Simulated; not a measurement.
# V_C in C (Fd-3m), charge −2

Aim: the structure, spin and electronic states of V_C in C (Fd-3m) with charge −2. The model is a cell of 128 host atoms with 1 C taken out.

Method: plane-wave PAW DFT, PBEsol; relaxation and single points of a defect supercell at fixed charge in a uniform background.

**1. The starting structure**

The cell holds 127 atoms: 127 C. Its edges and angles: a = 10.052 Å, b = 10.052 Å, c = 10.052 Å, α = 60.0°, β = 60.0°, γ = 60.0°. It derives from C (space group Fd-3m). Nearest the centre at fractional (0.500, 0.500, 0.500): C85 at 1.54 Å, C54 at 1.54 Å, C78 at 1.54 Å, C84 at 1.54 Å, C77 at 2.51 Å, C53 at 2.51 Å, C55 at 2.51 Å, C83 at 2.51 Å. The cell carries charge −2.

Known beforehand: the electronic dielectric constant, 5.87, and the static one, 5.87, from a response run on this crystal (DFPT, PBEsol) at that run's own cell.

The cell's shortest repeat is 10.1 Å.

**2. Relaxing the atoms, PBEsol**

Each atom starts 0.05 Å or so off its site in a random direction: a symmetric start keeps its symmetry, and would miss off-centre moves and Jahn–Teller distortions. Forces are taken at one point at (¼, ¼, ¼). The cell holds 2 electrons more than the neutral one, with a uniform background that keeps it neutral on the whole.

File qm2.relax/input.yaml:

```yaml
crystal:
  lattice:
    - [0.0, 1.77688093, 1.77688093]
    - [1.77688093, 0.0, 1.77688093]
    - [1.77688093, 1.77688093, 0.0]
  atoms:
    - { symbol: C, position: [0.0, 0.0, 0.0] }
    - { symbol: C, position: [0.25, 0.25, 0.25] }
  supercell: [4, 4, 4]
  defects: [{ vacancy: 84 }]
total_charge: -2
basis:
  ecutwfc: 420
  xc_grid: 2
hamiltonian:
  xc: pbesol
  pseudopotentials: { kind: paw, paw: { folder: soft_1 }, xc_functional: pbe }
kpoints:
  mp_grid: { grid: [1, 1, 1], shift: [0.25, 0.25, 0.25] }
scf:
  occupations: { method: fixed }
  max_iter: 100
output:
  forces: true
  charged_corrections: { epsilon: 5.87, static_epsilon: 5.87 }
relax:
  f_tol: 0.02
  max_steps: 80
  random_displacement: { amplitude: 0.05, seed: 2440 }
checkpoint:
  write: "../qm2.relax.run"
  compress: false
  write_wavefunctions: true
  write_every: 100000
```

Started as:

```sh
> dft run input.yaml --threads 8 --pin off --max-ram 15073MiB --backend cpu --events-out ev --progress --plain --runs-dir out
```

Numbers of over 12 decimals in the logs are rounded to 6 here.

Output:

```text
[... repeated set-up lines and file paths are left out, and long positions are rounded to six places ...]
Engine: dft, aarch64-unknown-linux-gnu
Pseudopotentials: kind: paw
Pseudopotential: C, paw, valence charge 4, recommended cutoff 420 eV (normal), soft_1/C.paw
Functional definition: PBEsol
  exchange = pbesol_x
  correlation = pbesol_c
Crystal: 127 atoms, lattice volume = 718.100 Å³
Basis set: ecut = 420 eV, 14163 PW (Γ), exchange–correlation on 144×144×144 points (8 copies of the dense FFT grid, shifted against one another)
Bands: 382, of which v1, the nominal top of the filled ones, is band 255 counted from 1 (254 counted from 0)
Symmetry: 1 space group operations
k-points: 1
Non-local potential: C, projectors of the file, l = 0: 2, l = 1: 2, l = 2: 1
PAW form: soft (Blöchl's): semilocal exchange-correlation on the pseudo side does not see the compensation charge
PAW frozen core: C, regenerated for the run's functional, and the local potential with it (the file was generated under x = pbe(κ = 0.804, μ = 0.219515), c = pbe(β = 0.066725))
PAW one-centre angular grid: C, 110 points (default); XC on 64 Gauss nodes
Initial density: superposition of atomic densities (chi_scale 0.1, normalization cell)
Initial wavefunctions: pseudopotential atomic-orbital guess
Functional: x = pbesol(κ = 0.804, μ = 0.123457), c = pbesol(β = 0.046)
SCF iter   1: F=—  HF=-31314.639381 eV  |F-HF|=—  |Δ(HF+E_count)|=         —  Δρ=1.39e-1  dr2=1.01e2  ethr=3.10e-3  ⟨swp⟩=5.0  Hψ=1292  notcnv=0  defer=123
preconditioner: auto → Resta (q_TF=auto, 2.577 Å⁻¹)  ε∞=4.3  [insulator: Δε(μ)=0.341 eV  Ē_g=17.133 eV  n_scr=180 (ndim 8)  ℏωp=31.3 eV  f_vac=0.000  ε∞_Penn≈4.3]
SCF iter   2: F=—  HF=-31288.548481 eV  |F-HF|=—  |Δ(HF+E_count)|=    2.61e1  Δρ=7.89e-2  dr2=3.59e1  ethr=3.10e-3  ⟨swp⟩=3.0  Hψ=650  notcnv=0  defer=123
SCF iter   3: F=—  HF=-31285.085492 eV  |F-HF|=—  |Δ(HF+E_count)|=    3.46e0  Δρ=5.37e-2  dr2=3.11e1  ethr=3.10e-3  ⟨swp⟩=3.0  Hψ=661  notcnv=0  defer=122
SCF iter   4: F=—  HF=-31278.577470 eV  |F-HF|=—  |Δ(HF+E_count)|=    6.51e0  Δρ=2.77e-2  dr2=8.46e0  ethr=3.10e-3  ⟨swp⟩=3.0  Hψ=446  notcnv=0  defer=120
SCF iter   5: F=—  HF=-31277.411769 eV  |F-HF|=—  |Δ(HF+E_count)|=    1.17e0  Δρ=2.00e-2  dr2=4.44e0  ethr=1.66e-3  ⟨swp⟩=2.0  Hψ=399  notcnv=0  defer=120
SCF iter   6: F=—  HF=-31276.930455 eV  |F-HF|=—  |Δ(HF+E_count)|=   4.81e-1  Δρ=1.26e-2  dr2=1.76e0  ethr=8.71e-4  ⟨swp⟩=3.0  Hψ=312  notcnv=0  defer=125
SCF iter   7: F=—  HF=-31276.852102 eV  |F-HF|=—  |Δ(HF+E_count)|=   7.84e-2  Δρ=4.34e-3  dr2=2.14e-1  ethr=3.46e-4  ⟨swp⟩=2.0  Hψ=393  notcnv=0  defer=124
SCF iter   8: F=—  HF=-31276.836038 eV  |F-HF|=—  |Δ(HF+E_count)|=   1.61e-2  Δρ=3.43e-3  dr2=1.33e-1  ethr=4.20e-5  ⟨swp⟩=3.0  Hψ=282  notcnv=0  defer=125
SCF iter   9: F=—  HF=-31276.836286 eV  |F-HF|=—  |Δ(HF+E_count)|=   2.48e-4  Δρ=4.41e-3  dr2=2.30e-1  ethr=2.61e-5  ⟨swp⟩=3.0  Hψ=272  notcnv=0  defer=125
SCF iter  10: F=—  HF=-31276.828699 eV  |F-HF|=—  |Δ(HF+E_count)|=   7.59e-3  Δρ=4.38e-4  dr2=2.26e-3  ethr=2.61e-5  ⟨swp⟩=2.0  Hψ=264  notcnv=0  defer=120
SCF iter  11: F=—  HF=-31276.827925 eV  |F-HF|=—  |Δ(HF+E_count)|=   7.74e-4  Δρ=5.33e-4  dr2=3.44e-3  ethr=4.43e-7  ⟨swp⟩=2.0  Hψ=421  notcnv=0  defer=120
SCF iter  12: F=—  HF=-31276.827836 eV  |F-HF|=—  |Δ(HF+E_count)|=   8.83e-5  Δρ=3.67e-4  dr2=1.58e-3  ethr=4.43e-7  ⟨swp⟩=2.0  Hψ=263  notcnv=0  defer=120
SCF iter  13: F=—  HF=-31276.827778 eV  |F-HF|=—  |Δ(HF+E_count)|=   5.83e-5  Δρ=4.03e-5  dr2=1.92e-5  ethr=3.09e-7  ⟨swp⟩=2.0  Hψ=263  notcnv=0  defer=120
SCF iter  14: F=-31276.827770 eV  HF=-31276.827778 eV  |F-HF|=7.90e-6  |Δ(HF+E_count)|=   5.52e-7  Δρ=2.84e-5  dr2=9.30e-6  ethr=1.96e-9  ⟨swp⟩=4.0  Hψ=782  notcnv=0
SCF 1 converged in 14 iterations: F = -31276.827770 eV  dr2 = 9.30e-6
  greatest PAW one-centre occupation: 0.654 electrons in one spin orbital (limit 2), on the C atom at site 97 (counted from 0), in its partial waves of l = 0
relax step   1: F+E_penalty+E_count = -31276.82776973 eV  Δ(F+E_penalty+E_count) = +0.000e0 eV  max|allowed force component| = 3.498e0 eV/Å  Δτ_max = 0.0000 Å  (14 SCF iters, dr2 threshold 1.00e-5 eV, accepted)
[... the SCF cycles and remarks between the steps are left out from here to the last step ...]
relax step   2: F+E_penalty+E_count = -31283.42303977 eV  Δ(F+E_penalty+E_count) = -6.595e0 eV  max|allowed force component| = 1.777e0 eV/Å  Δτ_max = 0.0833 Å  (8 SCF iters, dr2 threshold 1.00e-4 eV, accepted)
relax step   3: F+E_penalty+E_count = -31284.95954506 eV  Δ(F+E_penalty+E_count) = -1.537e0 eV  max|allowed force component| = 6.644e-1 eV/Å  Δτ_max = 0.0651 Å  (10 SCF iters, dr2 threshold 1.00e-4 eV, accepted)
relax step   4: F+E_penalty+E_count = -31284.99772223 eV  Δ(F+E_penalty+E_count) = -3.818e-2 eV  max|allowed force component| = 1.286e-1 eV/Å  Δτ_max = 0.0295 Å  (7 SCF iters, dr2 threshold 6.17e-5 eV, accepted)
relax step   5: F+E_penalty+E_count = -31285.00127899 eV  Δ(F+E_penalty+E_count) = -3.557e-3 eV  max|allowed force component| = 3.429e-2 eV/Å  Δτ_max = 0.0048 Å  (7 SCF iters, dr2 threshold 1.03e-6 eV, accepted)
SCF iter   1: F=—  HF=-31285.002319 eV  |F-HF|=—  |Δ(HF+E_count)|=         —  Δρ=3.10e-4  dr2=1.11e-3  ethr=8.74e-7  ⟨swp⟩=5.0  Hψ=720  notcnv=0  defer=125
SCF iter   2: F=—  HF=-31285.003055 eV  |F-HF|=—  |Δ(HF+E_count)|=   7.36e-4  Δρ=1.37e-3  dr2=2.40e-2  ethr=2.17e-7  ⟨swp⟩=3.0  Hψ=452  notcnv=0  defer=120  recentre
SCF iter   3: F=—  HF=-31285.002310 eV  |F-HF|=—  |Δ(HF+E_count)|=   7.45e-4  Δρ=1.07e-4  dr2=8.84e-5  ethr=2.17e-7  ⟨swp⟩=3.0  Hψ=421  notcnv=0  defer=120
SCF iter   4: F=—  HF=-31285.001539 eV  |F-HF|=—  |Δ(HF+E_count)|=   7.70e-4  Δρ=1.01e-4  dr2=1.26e-4  ethr=1.73e-8  ⟨swp⟩=2.0  Hψ=450  notcnv=0  defer=120
SCF iter   5: F=—  HF=-31285.001532 eV  |F-HF|=—  |Δ(HF+E_count)|=   7.32e-6  Δρ=1.84e-5  dr2=3.29e-6  ethr=1.73e-8  ⟨swp⟩=2.0  Hψ=267  notcnv=0  defer=120
SCF iter   6: F=—  HF=-31285.001532 eV  |F-HF|=—  |Δ(HF+E_count)|=   3.05e-7  Δρ=4.51e-6  dr2=1.10e-7  ethr=6.46e-10  ⟨swp⟩=2.0  Hψ=313  notcnv=0  defer=120
SCF iter   7: F=-31285.001532 eV  HF=-31285.001532 eV  |F-HF|=3.43e-9  |Δ(HF+E_count)|=   1.15e-8  Δρ=1.81e-6  dr2=1.49e-8  ethr=1.96e-11  ⟨swp⟩=4.0  Hψ=890  notcnv=0
SCF 6 converged in 7 iterations: F = -31285.001532 eV  dr2 = 1.49e-8
relax step   6: F+E_penalty+E_count = -31285.00153175 eV  Δ(F+E_penalty+E_count) = -2.528e-4 eV  max|allowed force component| = 1.280e-2 eV/Å  Δτ_max = 0.0021 Å  (7 SCF iters, accepted)
NSCF: frozen V_eff on 1 k-points
the band table was solved once a step of the walk had ended and its energy, with any forces and stress, was formed, with the checks that follow a solve (1877 applications of the Hamiltonian). They found nothing against the state; [...]
SCF converged after 7 iterations
Free energy (F): -31285.001532 eV
Harris-Foulkes:  -31285.001532 eV  (|F-HF|=3.43e-9)
Internal energy: -31285.001532 eV  (E = F + TS)
E sigma→0 (E₀):  -31285.001532 eV
Fermi energy:    16.014714 eV
--- Per-component energies (eV) ---
  E_band       = 2223.368869
  E_kinetic    = 11492.951155
  E_local      = -7176.512331  (includes V_loc(G=0)·N_el)
  E_nonlocal   = 2925.483790
  E_hartree    = 1737.625596
  E_xc         = -6049.468733
  E_vxc        = -7496.072800  (∫ρ·V_xc dr)
  E_paw        = -12206.930527  (= ΣΔE_a)
  E_vpaw       = -997.734513  (= ΣTr[D̂ρ^β])
  E_aug_tail   = 0.002593  (compensation charges beyond the density's cutoff)
  E_ewald      = -22010.832835
  E_core_change = 2.679762  (= ΣΔE_core)
  E_smearing   = -0.000000  (= −TS)
  E_closure    = -0.000000  (closes the sum)
  E_deformation_potential = -43.275787  (in the stress; not in F)
  Σ components = -31285.001532   (vs F -31285.001532, Δ=0.00e0)
--- Forces (eV/Å), atoms counted from 1 ---
  atom   1  C     -0.00023243    -0.00003369     0.00023345
  atom   2  C     -0.00006199     0.00073747     0.00005822
  [... 50 atoms left out ...]
  atom  53  C     -0.00450279    -0.00031375     0.00188240
  atom  54  C      0.00646150     0.00050978    -0.00351781
  atom  55  C     -0.00262228    -0.00147427     0.00407576
  [... 5 atoms left out ...]
  atom  61  C     -0.00401867     0.00313041     0.00332541
  [... 16 atoms left out ...]
  atom  78  C     -0.00016623    -0.00101886    -0.00014199
  atom  79  C      0.00292118    -0.00078250    -0.00112516
  [... 4 atoms left out ...]
  atom  84  C     -0.01279653    -0.00355018     0.00274515
  atom  85  C      0.00549516     0.00323016     0.00112496
  [... 6 atoms left out ...]
  atom  92  C     -0.00437440     0.00023112    -0.00164880
  [... 15 atoms left out ...]
  atom 108  C      0.00105954    -0.00143294     0.00050315
  [... 19 atoms left out ...]
  max |Σ_I F_I| component: 2.08e-5 eV/Å
--- Charged-cell corrections in eV (Makov–Payne, q = -2.000 e, ε = 5.870) ---
  F (periodic)     = -31285.001532  (uncorrected; the corrections below are reported, never added to it)
  E_corr1          = +1.582420  (monopole, q²α_M/2εL)
  F Makov-Payne    = -31283.419112  (F + E_corr1; no measured alignment; for a localised charge, not one spread in a band: unchecked)
  no potential alignment in this run, which stands beside a crystal: run the host's input off dft write-host-input, and read the two finished runs by dft place-levels (neither reads a slab, a wire or a sheet, whose cell leaves a vacuum)
--- Band table (eV) ---
  k-point 0: bands = ["-8.2599", "-7.3921", "-6.8505", "-6.8452", [... 374 left out ...] "24.1551", "24.2590", "24.2721", "24.2784"]
--- Relaxed structure (6 steps of the walk, 6 accepted, 0 SCFs on fresh bases) ---
  F+E_penalty+E_count = -31285.00153175 eV   max|allowed force component| = 1.280e-2 eV/Å
  atoms:
    - { symbol: C, position: [0.000255, 3.66666732353865e-5, -0.000373] }
    - { symbol: C, position: [0.062500, 0.062832, 0.062419] }
    [... 50 atoms left out ...]
    - { symbol: C, position: [0.248252, 0.500533, 0.500130] }
    - { symbol: C, position: [0.301232, 0.563023, 0.562591] }
    - { symbol: C, position: [0.253121, 0.499053, 0.744984] }
    [... 5 atoms left out ...]
    - { symbol: C, position: [0.253104, 0.745401, 0.498651] }
    [... 16 atoms left out ...]
    - { symbol: C, position: [0.563351, 0.301271, 0.572397] }
    - { symbol: C, position: [0.501185, 0.247308, 0.750785] }
    [... 4 atoms left out ...]
    - { symbol: C, position: [0.563296, 0.572805, 0.300964] }
    - { symbol: C, position: [0.572580, 0.563312, 0.562891] }
    [... 6 atoms left out ...]
    - { symbol: C, position: [0.503344, 0.745297, 0.499220] }
    [... 15 atoms left out ...]
    - { symbol: C, position: [0.745446, 0.252703, 0.502524] }
    [... 19 atoms left out ...]
```

It took 1.9 min on 8 threads of Arm Neoverse N1, shared host; peak memory 1.9 GiB.

Relaxation path:

```
step  energy less that of the first step (eV)  largest force component (eV/Å)
   1                                   0.0000                          3.4983
   2                                  -6.5953                          1.7766
   3                                  -8.1318                          0.6644
   4                                  -8.1700                          0.1286
   5                                  -8.1735                          0.0343
   6                                  -8.1738                          0.0128
```

The atoms that moved most (Å, from the sites as typed, ahead of the random displacement, the mean shift of all atoms taken out):

```
atom      dx      dy      dz  length
 C54   0.006  -0.079  -0.079   0.112
 C78  -0.008   0.077  -0.076   0.109
 C84  -0.007  -0.076   0.076   0.108
 C85   0.010   0.075   0.075   0.106
 C55  -0.041  -0.013   0.013   0.045
 C61  -0.041   0.013  -0.013   0.045
C114   0.039  -0.016  -0.014   0.044
C108   0.039  -0.014  -0.016   0.044
```

The largest force component ends at 0.0128 eV/Å, within the tolerance of 0.02 eV/Å. The energy fell by 8.17 eV, counted from the randomly displaced start.

The atoms nearest to the centre after the run:

```
atom  distance (Å)
 C78         1.632
 C85         1.632
 C54         1.632
 C84         1.634
 C55         2.472
 C61         2.474
C108         2.477
 C86         2.477
 C77         2.478
C114         2.479
 C92         2.479
 C83         2.480
C116         2.524
 C53         2.527
 C79         2.530
 C90         2.535
```

(Continued in part 2 of 2.)

[Logs are printed without paths, hosts, clocks, repeated set-up lines and the standing remarks that a program may print on its own settings, such as how far it seeks lower states.]

[Hosts, paths, dates, database ids (printed as entryN), source tags and the programs' standing remarks are cut or masked in the printed files.]

[A defect's name tells the site on which it was built; relaxed atoms can leave that site.]

[For some hosts the program warned that the k-mesh of the response run may be too coarse for force constants and the static dielectric constant; such warnings are not shown here.]
